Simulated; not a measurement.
Related calculations, starting from CdF2 (Fm-3m).

Symmetry: Fm-3m, No. 225, cubic system. The conventional cell has a = 5.388 Å, b = 5.388 Å, c = 5.388 Å, α = 90.00°, β = 90.00°, γ = 90.00°. Cd has 8 F at 2.33 Å nearest. Nearest to F lie 4 Cd at 2.33 Å. Farther neighbours and most contacts between anions are not listed.

```xyz
3
Lattice="0.0000 2.6940 2.6940 2.6940 0.0000 2.6940 2.6940 2.6940 0.0000" Properties=species:S:1:pos:R:3 pbc="T T T"
Cd    0.0000    0.0000    0.0000
F     1.3470    1.3470    1.3470
F     4.0410    4.0410    4.0410
```

The cell and positions come from the Crystallography Open Database and are kept as given unless a step says otherwise.

Gaps on one mesh (6×6×6 mesh, 163 empty bands, screening to 150 eV, PAW set soft_1 files) as the start is changed. Program: an electronic-structure code.

| run | exact-exchange fraction | start gap (eV) | G0W0 gap (eV) |
| --- | --- | --- | --- |
| PBE | 0 | 3.118 | 5.385 |
| PBE with 5 % exact exchange | 0.05 | 3.671 | 5.696 |
| PBE with 20 % exact exchange | 0.2 | 5.385 | 6.522 |
| PBE with 50 % exact exchange | 0.5 | 9.004 | 7.828 |
| PBE with 60 % exact exchange | 0.6 | 10.251 | 8.185 |

Q: Fit the last column against the exact-exchange fraction by a straight line and predict the withheld run, PBE with 40 % exact exchange (exact-exchange fraction = 0.4). How good is the prediction?

Least squares: the means are x = 0.27 and y = 6.723 eV; Σ(x − x̄)(y − ȳ) = 1.338 and Σ(x − x̄)² = 0.288, so the slope is 4.645.

G0W0: 5.469 +4.6451 x eV, with an r.m.s. residual of 0.076 eV. It predicts 7.327 eV; the run gave 7.435 eV, a miss of +0.108 eV, 4 % of the range of the series. The prediction is good.

With all rows in place the slope between neighbours lies between +3.577 and +6.22, so the series is no line and its intercept is not to be trusted.

The start's gap rises by 11.90 eV per unit and the G0W0 gap by 4.65 eV, 39 % of it: G0W0 removes part of the dependence on its start, not all.

Limits: not at the basis limit; d shell near the gap, gap tends to lie low; no spin-orbit coupling.

Measured cost of this study's runs, whether or not they are used above (G0W0, CdF2, 3 atoms, k-mesh 6×6×6, cutoff 420 eV, 163 empty bands, screening cutoff 150 eV, contour deformation), all on 1 × NVIDIA H100 80GB HBM3 (shared by up to 6 runs) with 2 threads of AMD EPYC 7R13 (Zen 3), shared host:

| level | runs | wall time |
| --- | --- | --- |
| PBE | 1 | 19 s |
| PBE-type hybrid | 5 | 34 to 54 s each |

[Paths, hosts, dates, memory and timing lines, banners, echoed tables and standing remarks are left out of the program output.]

[Logs are printed without paths, hosts, clocks, repeated set-up lines and the standing remarks that a program may print on its own settings, such as how far it seeks lower states.]

[Runs of the session that timed out or met a known fault of the program may be left out.]

[Cells called generated may have been cut or substituted from an entry of the Crystallography Open Database or the Materials Project.]

[Hosts, paths, dates, database ids (printed as entryN), source tags and the programs' standing remarks are cut or masked in the printed files.]
